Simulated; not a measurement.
**Collinear magnetic orders of EuZn2Sb2**

Aim: find out whether EuZn2Sb2 carries moments, and which collinear order costs least.

Calculated with an electronic-structure code; PBEsol with U = 6 eV on Eu f; plane-wave spin-polarised DFT, collinear, default PAW files, self-consistent single point.

**Measured values to reproduce.**

“Observation of paramagnetic spin-degeneracy lifting in EuZn2Sb2” (2024, arxiv:2407.14481) reports for EuZn2Sb2, trigonal, by SQUID magnetisation (single crystal grown from Zn-Sb flux, 1.72 K): moment (saturated moment per Eu, field in ab plane above 3.4 T) 6.59 μB [field-polarised saturation moment converted from 70 emu/g, not the zero-field ordered …].

Report form: the programs' logs are mostly left out.

**1. The starting structure**

Symmetry: P-3m1, No. 164, trigonal system. Conventional cell: a = 4.511 Å, b = 4.511 Å, c = 7.523 Å, α = 90.00°, β = 90.00°, γ = 120.00°. Nearest to Eu lie 6 Sb at 3.29 Å. Nearest to Zn lie 4 Sb at 2.70 to 2.79 Å. Sb has 4 Zn at 2.70 to 2.79 Å and 3 Eu at 3.29 Å nearest. Farther neighbours are not listed.

**2. Start 1: ferro +**

A self-consistent run from these starting moments shows which magnetic state they lead to.

All moments start parallel, the simplest order.

File input.yaml:

```yaml
crystal:
  lattice:
    - [4.5108652591, 0.0, 0.0]
    - [-2.2554326296, 3.9065239075, 0.0]
    - [0.0, 0.0, 7.52254615]
  atoms:
    - { symbol: Eu, position: [0.0, 0.0, 0.0], spin: 7.0 }
    - { symbol: Zn, position: [0.66666667, 0.33333333, 0.36150299] }
    - { symbol: Zn, position: [0.33333333, 0.66666667, 0.63849701] }
    - { symbol: Sb, position: [0.66666667, 0.33333333, 0.73257433] }
    - { symbol: Sb, position: [0.33333333, 0.66666667, 0.26742567] }
magnetization:
  spin_polarized: true
kpoints:
  mp_grid: { grid: [10, 10, 6] }
hamiltonian:
  xc: pbesol
  hubbard:
    sites: [{ species: Eu, l: f, u_eff: 6.0 }]
    projectors: ortho-atomic
scf:
  occupations: { method: fermi_dirac, width: 0.05 }
  lower_state_search: "off"
checkpoint:
  write: ground.run
  compress: false
  write_wavefunctions: false
  write_every: 100000
```

Command:

```bash
$ dft run input.yaml --threads 4 --pin off --max-ram 8192MiB --backend cpu --events-out ev --progress --plain --runs-dir out
```

It took 31 s on 4 threads of Intel Xeon Platinum 8488C (Sapphire Rapids), shared host; peak memory 1.1 GiB.

Site moment by atom:

```tsv
atom	site moment (μB)
Eu1	6.94
Zn2	-0.01
Zn3	-0.01
Sb4	-0.02
Sb5	-0.02
```

The run ends ferromagnetic, with moments up to 6.94 μB.

**3. Run 2 (antiferro q=(0,1/2,0) +−)**

Wavevectors q are in fractions of the reciprocal vectors of the first cell as typed.

Opposed moments come next; the k mesh has the same density, so that energies compare.

The cell is doubled to 10 atoms to hold this order.

input.yaml, the sections that differ from step 2:

```yaml
crystal:
  lattice:
    - [4.5108652591, 0.0, 0.0]
    - [-4.5108652592, 7.813047815, 0.0]
    - [0.0, 0.0, 7.52254615]
  atoms:
    - { symbol: Eu, position: [0.0, 0.0, 0.0], spin: 7.0 }
    - { symbol: Eu, position: [0.0, 0.5, 0.0], spin: -7.0 }
    - { symbol: Zn, position: [0.66666667, 0.166666665, 0.36150299] }
    - { symbol: Zn, position: [0.66666667, 0.666666665, 0.36150299] }
    - { symbol: Zn, position: [0.33333333, 0.333333335, 0.63849701] }
    - { symbol: Zn, position: [0.33333333, 0.833333335, 0.63849701] }
    - { symbol: Sb, position: [0.66666667, 0.166666665, 0.73257433] }
    - { symbol: Sb, position: [0.66666667, 0.666666665, 0.73257433] }
    - { symbol: Sb, position: [0.33333333, 0.333333335, 0.26742567] }
    - { symbol: Sb, position: [0.33333333, 0.833333335, 0.26742567] }
kpoints:
  mp_grid: { grid: [10, 5, 6] }
# magnetization, hamiltonian, scf, checkpoint: as in step 2
```

Elapsed: 47 s, on 4 threads; peak memory 3.6 GiB.

Site moment by atom:

```tsv
atom	site moment (μB)
Eu1	6.95
Eu2	-6.95
Zn3	0.00
Zn4	0.00
Zn5	0.00
Zn6	0.00
Sb7	0.00
Sb8	0.00
Sb9	0.00
Sb10	0.00
```

The run ends antiferromagnetic, with moments up to 6.95 μB, 0.144 meV an atom above the first run in free energy.

**4. The states side by side**

Lowest of the starts tried; no proof of the ground state. Ranking, by row:

```tsv
typed order	final state	order kept	energy over the lowest (meV an atom)	energy (meV a magnetic atom)	largest moment (μB)	net moment (μB a cell)	atoms
ferro +	ferromagnetic	yes	0	0	6.94	6.994	5
antiferro q=(0,1/2,0) +-	antiferromagnetic	yes	0.144	0.719	6.946	0	10
```

**5. What came out**

```json
{"lowest state found": "ferromagnetic (typed ferro +)", "largest site moment in that state": "6.94 μB", "net moment a cell in that state": "6.99 μB", "next state": "antiferromagnetic, 0.719 meV a magnetic atom higher"}
```

In words: Of the runs that finished, the ferromagnetic state from the start «ferro +» lies lowest, with moments up to 6.94 μB, 0.72 meV a magnetic atom below the next, an antiferromagnetic state. The two lowest states lie so close that the mesh, the functional or spin–orbit coupling could swap them. The moments on Eu change by no more than 1 % between the orders, so they keep their size.

To bear in mind: Only free energies at a smearing of 0.05 eV are compared; with states at the Fermi level the differences shift at zero width. Only 2 distinct end states were reached, which is no proof of the ground state: further patterns and wavevectors are not in the ranking. Computed site moments are spin alone, and a bulk measurement is set against the net moment of the parallel state; measured ones hold the orbital part as well. The cell is a computed entry of a database, at its computed volume; whether it is the phase that this substance takes at low temperature was not checked, so the results belong to this structure alone. The program's own search for lower states was off in the run that this rests on. The 4f shell is half filled, so it carries no orbital moment to first order.

Comparison with the measured values:

| quantity | measured | PBEsol with U = 6 eV on Eu f |
| --- | --- | --- |
| moment (net of the parallel state, a Eu) (μB) | 6.59 | 6.99 (+6.1 %) |

Measured values from arxiv:2407.14481 (2024).

**Verdict.** The moment is off by +6.1 %. No cell relaxation is part of this session.

[Logs and program files are shortened in this print: banners, set-up blocks, solver, clock and traceback lines can be left out without a mark of their own.]

[Logs are printed without paths, hosts, clocks, repeated set-up lines and the standing remarks that a program may print on its own settings, such as how far it seeks lower states.]

[Hosts, paths, dates, database ids (printed as entryN), source tags and the programs' standing remarks are cut or masked in the printed files.]

[Where a cell is said to come from a database of computed structures, the database is the Materials Project.]
